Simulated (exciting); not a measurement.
# Electron–core-hole interaction in the F K spectrum of LaF3

Wanted: the near-edge spectrum and the bound core excitons at the F K edge of LaF3.

Method: X-ray absorption, core-level Bethe-Salpeter equation, exchange and statically screened direct term, Tamm-Dancoff, all-electron LAPW+lo LDA, in exciting sodium.

**1. Starting point**

It takes space group I4/mmm (No. 139, tetragonal). The conventional cell has a = 3.769 Å, b = 3.769 Å, c = 6.576 Å, α = 90.00°, β = 90.00°, γ = 90.00°. La has 12 F at 2.50 to 2.67 Å nearest. F has 8 F at 2.50 Å and 4 La at 2.67 Å nearest. Nearest to F lie 4 La at 2.50 Å and 4 F at 2.50 Å. Farther neighbours and most contacts between anions are not listed.

Structure file:

```xyz
4
Lattice="-1.8845 1.8845 3.2880 1.8845 -1.8845 3.2880 1.8845 1.8845 -3.2880" Properties=species:S:1:pos:R:3 pbc="T T T"
La    0.0000    0.0000    0.0000
F     0.0000    0.0000    3.2880
F     0.0000    1.8845    1.6440
F     1.8845    0.0000    1.6440
```

Differences between curves are given as r.m.s. difference over r.m.s. height.

**2. Ground state**

The species files are the program's own, with muffin-tin radii set in the input.

Input file input.xml:

```
<input>
  <title>LaF3</title>
  <structure speciespath="." autormt="false" epslat="1.0e-5">
    <crystal>
      <basevect>-3.5611888812 3.5611888812 6.2134194966</basevect>
      <basevect>3.5611888812 -3.5611888812 6.2134194966</basevect>
      <basevect>3.5611888812 3.5611888812 -6.2134194966</basevect>
    </crystal>
    <species speciesfile="La.xml" rmt="2.464">
      <atom coord="0.0000000000 0.0000000000 0.0000000000"/>
    </species>
    <species speciesfile="F.xml" rmt="2.120">
      <atom coord="0.5000000000 0.5000000000 0.0000000000"/>
      <atom coord="0.7500000000 0.2500000000 0.5000000000"/>
      <atom coord="0.2500000000 0.7500000000 0.5000000000"/>
    </species>
  </structure>
  <groundstate do="fromscratch" xctype="LDA_PW" ngridk="4 4 6" rgkmax="7" gmaxvr="14" nempty="8" swidth="0.001" maxscl="100" epsengy="1e-5"/>
</input>
```

The run is started by

```sh
> OMP_NUM_THREADS=1 mpirun -n 2 exciting
```

Numbers of over 12 decimals in the logs are rounded to 6 here.

The program printed:

```text
EXCITING SODIUM started
********************************************************************************
* Ground-state run starting from atomic densities                              *
********************************************************************************
+ Starting initialization                                                      +
[... lattice and species ...]
 Spin treatment                             :    spin-unpolarised
 Number of Bravais lattice symmetries       :      16
[...]
+ Self-consistent loop stopped                                                 +
 STATE.OUT is written
********************************************************************************
* Groundstate module stopped                                                   *
********************************************************************************
 Total time spent (seconds)                 :        30.79
- CAUTION! Warnings have been written in file WARNING.OUT !                    -
| EXCITING SODIUM stopped                                                      =
[key lines of the parts left out:]
Total energy                               :     -8789.69586534
Fermi energy                               :         0.25062337
```

The job ended after 32 s (2 MPI ranks of Arm Neoverse V1, shared host).

The warnings file holds hints only, no warning.

The mesh shows a gap of 5.49 eV. Core levels (Dirac, from the valence top):

| atom | level | energy (eV) |
| --- | --- | --- |
| F | 1s1/2 | -646.8 |

**3. A richer basis for the empty states**

Each species file gets more local orbitals, built from u and its energy derivative at 0.15 Ha and u at 0.9 Ha.

input.xml is that of step 2.

Input file SPECIES.xml, added lines:

```
<lo l="L">  <!-- L = 0, 1, 2, and 3 from Cs on -->
  <wf matchingOrder="0" trialEnergy="0.1500" searchE="false"/>
  <wf matchingOrder="1" trialEnergy="0.1500" searchE="false"/>
  <wf matchingOrder="0" trialEnergy="0.9000" searchE="false"/>
</lo>
```

The run is started by

```sh
> OMP_NUM_THREADS=1 mpirun -n 2 exciting
```

The program printed:

```text
EXCITING SODIUM started
********************************************************************************
* Ground-state run starting from atomic densities                              *
********************************************************************************
+ Starting initialization                                                      +
[... lattice and species ...]
 Spin treatment                             :    spin-unpolarised
 Number of Bravais lattice symmetries       :      16
[...]
+ Self-consistent loop stopped                                                 +
 STATE.OUT is written
********************************************************************************
* Groundstate module stopped                                                   *
********************************************************************************
 Total time spent (seconds)                 :        34.57
- CAUTION! Warnings have been written in file WARNING.OUT !                    -
| EXCITING SODIUM stopped                                                      =
[key lines of the parts left out:]
Total energy                               :     -8789.69899515
Fermi energy                               :         0.25025029
```

It took 36 s on 2 MPI ranks.

Against the first ground state the total energy moves by -21 meV an atom and the gap by -0.07 eV.

**4. Screening, kernels and BSE for F atom 3**

The absorber has 2 F at 2.50 Å, 3 La at 2.50 Å, 2 F at 2.50 Å, 1 La at 2.50 Å and 4 F at 2.67 Å (distorted cuboctahedral, site symmetry -4m2).

Edit input.xml of step 3 so:

```diff
@@ -17,3 +17,20 @@
   </structure>
-  <groundstate do="fromscratch" xctype="LDA_PW" ngridk="4 4 6" rgkmax="7" gmaxvr="14" nempty="8" swidth="0.001" maxscl="100" epsengy="1e-5"/>
+  <groundstate do="skip" xctype="LDA_PW" ngridk="4 4 6" rgkmax="7" gmaxvr="14" nempty="8" swidth="0.001" maxscl="100" epsengy="1e-5"/>
+  <xs xstype="BSE" ngridk="4 4 4" ngridq="4 4 4" vkloff="0.097 0.273 0.493" rgkmax="7" nempty="35" gqmax="3" lmaxapwwf="5" lmaxemat="2" broad="0.01654" tevout="true">
+    <energywindow intv="23.561 25.178" points="439"/>
+    <screening screentype="full" nempty="53"/>
+    <BSE xas="true" xasspecies="2" xasatom="2" xasedge="K" bsetype="singlet" nstlxas="1 31"/>
+    <qpointset>
+      <qpoint>0 0 0</qpoint>
+    </qpointset>
+    <plan>
+      <doonly task="xsgeneigvec"/>
+      <doonly task="writepmatxs"/>
+      <doonly task="scrgeneigvec"/>
+      <doonly task="scrwritepmat"/>
+      <doonly task="screen"/>
+      <doonly task="scrcoulint"/>
+      <doonly task="exccoulint"/>
+    </plan>
+  </xs>
 </input>
```

Input file input.xml for the last start (plan only):

```
  <plan>
    <doonly task="bse"/>
  </plan>
```

The run is started by

```sh
> OMP_NUM_THREADS=1 mpirun -n 2 exciting
> OMP_NUM_THREADS=2 exciting
```

The program printed:

```text
| EXCITING SODIUM started for task xsgeneigvec ( 301)                          =
One-shot GS runs for BSE calculations
One-shot GS runs for k+qmt/2 grids
Info(xsgeneigvec): Generating eigenvectors for Q-point      1
Info(xsgeneigvec): Generation of eigenvectors finished
| EXCITING SODIUM started for task writepmatxs ( 320)                          =
Info(writepmatxs): Momentum matrix elements finished
| EXCITING SODIUM started for task scrgeneigvec ( 401)                         =
One-shot GS runs for BSE calculations
One-shot GS runs for k+qmt/2 grids
[...]
Info(setup_bse_block): Setting up RR part of hamiltonian
Info(setup_bse_block): Singlet spin state
Info(bse): Diagonalizing RR Hamiltonian (TDA)
Info(bse): Invoking Lapack routine ZHEEVR
      3968 eigen solutions found in the interval:
         i1=       1 i2=    3968
Info(bse): Writing excition energies and oscillator strengths to text file.
Info(makespectrum_dist): Making spectrum using formula for coupling with time reversed AR basis.
Info(makespectrum_dist): Using formalism for vanishing momentum transfer.
Info(writederived): Writing quantities derived from the macroscopic dielectric function.
Info(bselauncher): Spectrum finished for iqmt=  1
Info(bselauncher): All done for BSE type singlet
```

Elapsed: 19 min, on 2 MPI ranks.

Wall time by task: xsgeneigvec 7.2 s, writepmatxs 10 s, scrgeneigvec 5.1 s, scrwritepmat 4 s, screen 2.7 min, scrcoulint 6.1 min, exccoulint 8.7 min, bse 53 s.

The F K spectrum of F atom 3 (energy from the Kohn–Sham onset, core level to the lowest empty state found on the meshes used, 653.12 eV; the ground-state mesh sets it, and the shifted mesh has its lowest transition 0.03 eV above it; Im ε scaled to the maximum of the singlet run; cut below the end of the band set):

| E (eV) | isotropic | ε ⊥ c | ε ∥ c |
| --- | --- | --- | --- |
| -5.5 | 0.02 | 0.02 | 0.03 |
| -5.0 | 0.03 | 0.02 | 0.03 |
| -4.5 | 0.03 | 0.03 | 0.04 |
| -4.0 | 0.04 | 0.04 | 0.05 |
| -3.5 | 0.05 | 0.05 | 0.07 |
| -3.0 | 0.08 | 0.07 | 0.10 |
| -2.5 | 0.14 | 0.12 | 0.18 |
| -2.0 | 0.31 | 0.25 | 0.43 |
| -1.5 | 0.65 | 0.57 | 0.82 |
| -1.0 | 0.50 | 0.43 | 0.63 |
| -0.5 | 0.40 | 0.30 | 0.58 |
| 0.0 | 0.46 | 0.33 | 0.71 |
| 0.5 | 0.72 | 0.60 | 0.96 |
| 1.0 | 0.96 | 0.96 | 0.94 |
| 1.5 | 0.96 | 0.95 | 0.96 |
| 2.0 | 1.02 | 1.03 | 0.98 |
| 2.5 | 0.79 | 0.80 | 0.76 |
| 3.0 | 0.54 | 0.53 | 0.55 |
| 3.5 | 0.34 | 0.32 | 0.37 |
| 4.0 | 0.22 | 0.21 | 0.24 |
| 4.5 | 0.16 | 0.15 | 0.17 |
| 5.0 | 0.14 | 0.13 | 0.15 |
| 5.5 | 0.16 | 0.15 | 0.17 |
| 6.0 | 0.19 | 0.18 | 0.21 |
| 6.5 | 0.24 | 0.22 | 0.27 |
| 7.0 | 0.29 | 0.28 | 0.32 |
| 7.5 | 0.36 | 0.35 | 0.36 |
| 8.0 | 0.38 | 0.42 | 0.31 |
| 8.5 | 0.46 | 0.55 | 0.30 |
| 9.0 | 0.49 | 0.61 | 0.25 |
| 9.5 | 0.48 | 0.59 | 0.25 |
| 10.0 | 0.43 | 0.50 | 0.30 |
| 10.5 | 0.43 | 0.45 | 0.37 |
| 11.0 | 0.41 | 0.41 | 0.41 |
| 11.5 | 0.37 | 0.38 | 0.35 |
| 12.0 | 0.43 | 0.47 | 0.33 |
| 12.5 | 0.57 | 0.69 | 0.33 |
| 13.0 | 0.42 | 0.44 | 0.37 |
| 13.5 | 0.35 | 0.32 | 0.41 |
| 14.0 | 0.31 | 0.28 | 0.37 |
| 14.5 | 0.26 | 0.23 | 0.33 |
| 15.0 | 0.24 | 0.21 | 0.29 |
| 15.5 | 0.21 | 0.20 | 0.23 |
| 16.0 | 0.20 | 0.19 | 0.21 |
| 16.5 | 0.21 | 0.21 | 0.20 |
| 17.0 | 0.21 | 0.22 | 0.19 |
| 17.5 | 0.20 | 0.19 | 0.20 |
| 18.0 | 0.20 | 0.18 | 0.23 |
| 18.5 | 0.21 | 0.17 | 0.28 |
| 19.0 | 0.22 | 0.17 | 0.30 |
| 19.5 | 0.24 | 0.20 | 0.34 |
| 20.0 | 0.26 | 0.19 | 0.39 |
| 20.5 | 0.26 | 0.18 | 0.42 |
| 21.0 | 0.22 | 0.16 | 0.33 |
| 21.5 | 0.23 | 0.16 | 0.36 |
| 22.0 | 0.25 | 0.16 | 0.43 |
| 22.5 | 0.19 | 0.14 | 0.29 |
| 23.0 | 0.15 | 0.12 | 0.21 |
| 23.5 | 0.13 | 0.11 | 0.16 |
| 24.0 | 0.11 | 0.10 | 0.14 |
| 24.5 | 0.11 | 0.11 | 0.12 |
| 25.0 | 0.12 | 0.12 | 0.11 |

Maxima (height): -1.4 eV (0.68), 1.1 eV (0.98), 1.9 eV (1.02), 8.9 eV (0.49), 12.5 eV (0.57), 20.2 eV (0.26) and 21.9 eV (0.26); 1 lower ones aren't listed.

The Hamiltonian has 3968 rows. The lowest groups of eigenvalues and the brightest ones, on the scale above (the program counts from the shifted mesh's onset, 0.03 eV higher). Core spinors bring spin-forbidden partners, so dark means forbidden by spin or by symmetry, and the shifted mesh splits states that symmetry would keep together:

| energy (eV) | states within 10 meV | relative strength |
| --- | --- | --- |
| -1.664 | 2 | dark |
| -1.620 | 2 | 0.94 |
| -1.511 | 6 | 1.00 |
| -1.423 | 2 | 1.7e-4 |
| -1.411 | 8 | 0.66 |
| -1.389 | 8 | 0.42 |
| -1.276 | 4 | 0.84 |
| 0.346 | 2 | 0.61 |
| 1.168 | 2 | 0.61 |
| 12.474 | 2 | 0.68 |

**5. Screening, kernels and BSE for F atom 2**

The absorber has 8 F at 2.50 Å and 4 La at 2.67 Å (distorted cuboctahedral, site symmetry 4/mmm). The screening of the first site is kept.

Edit input.xml of step 4 so:

```diff
@@ -19,5 +19,5 @@
   <xs xstype="BSE" ngridk="4 4 4" ngridq="4 4 4" vkloff="0.097 0.273 0.493" rgkmax="7" nempty="35" gqmax="3" lmaxapwwf="5" lmaxemat="2" broad="0.01654" tevout="true">
-    <energywindow intv="23.561 25.178" points="439"/>
+    <energywindow intv="23.526 25.143" points="439"/>
     <screening screentype="full" nempty="53"/>
-    <BSE xas="true" xasspecies="2" xasatom="2" xasedge="K" bsetype="singlet" nstlxas="1 31"/>
+    <BSE xas="true" xasspecies="2" xasatom="1" xasedge="K" bsetype="singlet" nstlxas="1 31"/>
     <qpointset>
@@ -26,7 +26,3 @@
     <plan>
-      <doonly task="xsgeneigvec"/>
       <doonly task="writepmatxs"/>
-      <doonly task="scrgeneigvec"/>
-      <doonly task="scrwritepmat"/>
-      <doonly task="screen"/>
       <doonly task="scrcoulint"/>
```

Input file input.xml for the last start (plan only):

```
  <plan>
    <doonly task="bse"/>
  </plan>
```

The program printed:

```text
| EXCITING SODIUM started for task writepmatxs ( 320)                          =
Info(writepmatxs): Momentum matrix elements finished
| EXCITING SODIUM started for task scrcoulint ( 440)                           =
Info(scrcoulintlauncher): Setting up screened Coulomb interaction matrix W.
Info(scrcoulintlauncher): Using momentum transfer vectors from list :   1 to  1
Info(scrcoulintlauncher): Calculating screened Coulomb interaction matrix W
Info(scrcoulintlauncher): Momentum transfer list index: iqmt=  1
[...]
Info(setup_bse_block): Setting up RR part of hamiltonian
Info(setup_bse_block): Singlet spin state
Info(bse): Diagonalizing RR Hamiltonian (TDA)
Info(bse): Invoking Lapack routine ZHEEVR
      3968 eigen solutions found in the interval:
         i1=       1 i2=    3968
Info(bse): Writing excition energies and oscillator strengths to text file.
Info(makespectrum_dist): Making spectrum using formula for coupling with time reversed AR basis.
Info(makespectrum_dist): Using formalism for vanishing momentum transfer.
Info(writederived): Writing quantities derived from the macroscopic dielectric function.
Info(bselauncher): Spectrum finished for iqmt=  1
Info(bselauncher): All done for BSE type singlet
```

Elapsed: 16 min, on 2 MPI ranks.

Wall time by task: writepmatxs 12 s, scrcoulint 6 min, exccoulint 8.7 min, bse 54 s.

The F K spectrum of F atom 2 (energy from the Kohn–Sham onset, core level to the lowest empty state found on the meshes used, 652.19 eV; the ground-state mesh sets it, and the shifted mesh has its lowest transition 0.03 eV above it; Im ε scaled to the maximum of the singlet run; cut below the end of the band set):

| E (eV) | isotropic | ε ⊥ c | ε ∥ c |
| --- | --- | --- | --- |
| -5.0 | 0.02 | 0.03 | 0.01 |
| -4.5 | 0.03 | 0.03 | 0.02 |
| -4.0 | 0.03 | 0.04 | 0.02 |
| -3.5 | 0.04 | 0.06 | 0.02 |
| -3.0 | 0.06 | 0.08 | 0.03 |
| -2.5 | 0.10 | 0.13 | 0.04 |
| -2.0 | 0.20 | 0.26 | 0.08 |
| -1.5 | 0.47 | 0.61 | 0.17 |
| -1.0 | 0.53 | 0.66 | 0.26 |
| -0.5 | 0.45 | 0.57 | 0.23 |
| 0.0 | 0.55 | 0.73 | 0.20 |
| 0.5 | 0.94 | 1.26 | 0.28 |
| 1.0 | 0.96 | 1.24 | 0.38 |
| 1.5 | 0.87 | 0.98 | 0.65 |
| 2.0 | 0.69 | 0.68 | 0.73 |
| 2.5 | 0.45 | 0.48 | 0.39 |
| 3.0 | 0.27 | 0.30 | 0.21 |
| 3.5 | 0.18 | 0.20 | 0.14 |
| 4.0 | 0.14 | 0.15 | 0.11 |
| 4.5 | 0.13 | 0.13 | 0.12 |
| 5.0 | 0.14 | 0.14 | 0.13 |
| 5.5 | 0.18 | 0.19 | 0.17 |
| 6.0 | 0.22 | 0.23 | 0.20 |
| 6.5 | 0.28 | 0.29 | 0.26 |
| 7.0 | 0.33 | 0.36 | 0.29 |
| 7.5 | 0.38 | 0.38 | 0.40 |
| 8.0 | 0.39 | 0.37 | 0.44 |
| 8.5 | 0.46 | 0.40 | 0.59 |
| 9.0 | 0.52 | 0.37 | 0.82 |
| 9.5 | 0.59 | 0.32 | 1.12 |
| 10.0 | 0.61 | 0.34 | 1.15 |
| 10.5 | 0.53 | 0.41 | 0.78 |
| 11.0 | 0.48 | 0.42 | 0.60 |
| 11.5 | 0.45 | 0.48 | 0.38 |
| 12.0 | 0.42 | 0.50 | 0.28 |
| 12.5 | 0.46 | 0.52 | 0.34 |
| 13.0 | 0.57 | 0.61 | 0.51 |
| 13.5 | 0.57 | 0.60 | 0.53 |
| 14.0 | 0.50 | 0.47 | 0.55 |
| 14.5 | 0.38 | 0.33 | 0.47 |
| 15.0 | 0.31 | 0.26 | 0.40 |
| 15.5 | 0.26 | 0.23 | 0.33 |
| 16.0 | 0.24 | 0.21 | 0.29 |
| 16.5 | 0.25 | 0.21 | 0.33 |
| 17.0 | 0.22 | 0.22 | 0.23 |
| 17.5 | 0.19 | 0.21 | 0.14 |
| 18.0 | 0.19 | 0.23 | 0.11 |
| 18.5 | 0.20 | 0.24 | 0.11 |
| 19.0 | 0.20 | 0.24 | 0.11 |
| 19.5 | 0.20 | 0.24 | 0.12 |
| 20.0 | 0.16 | 0.19 | 0.11 |
| 20.5 | 0.14 | 0.16 | 0.09 |
| 21.0 | 0.13 | 0.15 | 0.09 |
| 21.5 | 0.13 | 0.14 | 0.09 |
| 22.0 | 0.12 | 0.13 | 0.11 |
| 22.5 | 0.11 | 0.11 | 0.12 |
| 23.0 | 0.11 | 0.11 | 0.11 |
| 23.5 | 0.11 | 0.12 | 0.09 |
| 24.0 | 0.11 | 0.13 | 0.08 |
| 24.5 | 0.12 | 0.13 | 0.08 |
| 25.0 | 0.12 | 0.14 | 0.08 |

Maxima (height): -1.2 eV (0.57), 0.7 eV (1.00), 9.8 eV (0.63), 13.2 eV (0.59), 16.6 eV (0.25) and 19.3 eV (0.20).

The Hamiltonian has 3968 rows. The lowest groups of eigenvalues and the brightest ones, on the scale above (the program counts from the shifted mesh's onset, 0.03 eV higher). Core spinors bring spin-forbidden partners, so dark means forbidden by spin or by symmetry, and the shifted mesh splits states that symmetry would keep together:

| energy (eV) | states within 10 meV | relative strength |
| --- | --- | --- |
| -1.512 | 2 | dark |
| -1.468 | 4 | 0.58 |
| -1.456 | 2 | 0.0028 |
| -1.325 | 2 | 1.1e-4 |
| -1.294 | 6 | 0.91 |
| -1.280 | 4 | 0.0014 |
| -1.157 | 4 | 0.57 |
| 0.479 | 2 | 1.00 |
| 0.519 | 2 | 0.57 |
| 0.649 | 2 | 0.61 |
| 9.815 | 2 | 0.46 |

**6. Independent particles**

Edit input.xml of step 5 so:

```diff
@@ -21,3 +21,3 @@
     <screening screentype="full" nempty="53"/>
-    <BSE xas="true" xasspecies="2" xasatom="1" xasedge="K" bsetype="singlet" nstlxas="1 31"/>
+    <BSE xas="true" xasspecies="2" xasatom="1" xasedge="K" bsetype="IP" nstlxas="1 31"/>
     <qpointset>
@@ -26,5 +26,3 @@
     <plan>
-      <doonly task="writepmatxs"/>
-      <doonly task="scrcoulint"/>
-      <doonly task="exccoulint"/>
+      <doonly task="bse"/>
     </plan>
```

The run is started by

```sh
> OMP_NUM_THREADS=2 exciting
```

The program printed:

```text
| EXCITING SODIUM started for task bse ( 445)                                  =
Info(bselauncher): Init time:    1.362547
Info(bselauncher): Setting up and diagonalizing BSE Hamiltonian.
Info(bselauncher): Using momentum transfer vectors from list :   1 to  1
Info(bselauncher): Distributing qmt-points over   1 processes.
Info(bselauncher): BSE type: IP
Info(bselauncher): Momentum transfer list index: iqmt=  1
Info(bselauncher): Momentum transfer: vqmtl=   0.000   0.000   0.000
Info(bse): Inspecting occupations...
Info(setranges_modxs): Number of non-reduced k-points:       64
[...]
highest unoccupied state:  47
  Opening gap with a scissor of:      0.000/H      0.000/eV
Info(select_transitions): Number of participating transitions:    3968
Info(bse): Selecting transitions...
Info(bse):bsegap (eV):   652.216495
Info(bse): IP requested, nothing much to do
Info(bse): Writing excition energies and oscillator strengths to text file.
Info(makespectrum_dist): Making spectrum using formula for coupling with time reversed AR basis.
Info(makespectrum_dist): Using formalism for vanishing momentum transfer.
Info(writederived): Writing quantities derived from the macroscopic dielectric function.
Info(bselauncher): Spectrum finished for iqmt=  1
Info(bselauncher): All done for BSE type IP
```

Run time: 3 s. Hardware: 2 threads.

Maxima (height): 3.7 eV (0.86), 12.2 eV (0.60), 15.2 eV (0.76), 17.6 eV (0.52) and 20.5 eV (0.33); 1 lower ones aren't listed. Against the singlet run the r.m.s. difference is 75 %. Moving the earlier curve by +2.5 eV leaves 31 %. The highest maximum lies at 3.7 eV (0.86), against 0.7 eV (1.00).

**7. Exchange alone**

Edit input.xml of step 6 so:

```diff
@@ -21,3 +21,3 @@
     <screening screentype="full" nempty="53"/>
-    <BSE xas="true" xasspecies="2" xasatom="1" xasedge="K" bsetype="IP" nstlxas="1 31"/>
+    <BSE xas="true" xasspecies="2" xasatom="1" xasedge="K" bsetype="RPA" nstlxas="1 31"/>
     <qpointset>
```

The run is started by

```sh
> OMP_NUM_THREADS=2 exciting
```

The program printed:

```text
| EXCITING SODIUM started for task bse ( 445)                                  =
Info(bselauncher): Init time:    1.360790
Info(bselauncher): Setting up and diagonalizing BSE Hamiltonian.
Info(bselauncher): Using momentum transfer vectors from list :   1 to  1
Info(bselauncher): Distributing qmt-points over   1 processes.
Info(bselauncher): BSE type: RPA
Info(bselauncher): Momentum transfer list index: iqmt=  1
Info(bselauncher): Momentum transfer: vqmtl=   0.000   0.000   0.000
Info(bse): Inspecting occupations...
Info(setranges_modxs): Number of non-reduced k-points:       64
[...]
Info(setup_bse_block): Setting up RR part of hamiltonian
Info(setup_bse_block): Using RPA approximation
Info(bse): Diagonalizing RR Hamiltonian (TDA)
Info(bse): Invoking Lapack routine ZHEEVR
      3968 eigen solutions found in the interval:
         i1=       1 i2=    3968
Info(bse): Writing excition energies and oscillator strengths to text file.
Info(makespectrum_dist): Making spectrum using formula for coupling with time reversed AR basis.
Info(makespectrum_dist): Using formalism for vanishing momentum transfer.
Info(writederived): Writing quantities derived from the macroscopic dielectric function.
Info(bselauncher): Spectrum finished for iqmt=  1
Info(bselauncher): All done for BSE type RPA
```

Run time: 54 s. Hardware: 2 threads.

Maxima (height): 3.7 eV (0.85), 12.2 eV (0.60), 15.4 eV (0.76), 17.6 eV (0.53) and 20.5 eV (0.33); 1 lower ones aren't listed. Against the independent-particle run the r.m.s. difference is 2 %.

(Part 1 of 2 ends here.)

[Banner, clock and machine lines of the logs are left out without a mark of their own.]

[Logs are printed without paths, hosts, clocks, repeated set-up lines and the standing remarks that a program may print on its own settings, such as how far it seeks lower states.]

[Hosts, paths, dates, database ids (printed as entryN), source tags and the programs' standing remarks are cut or masked in the printed files.]
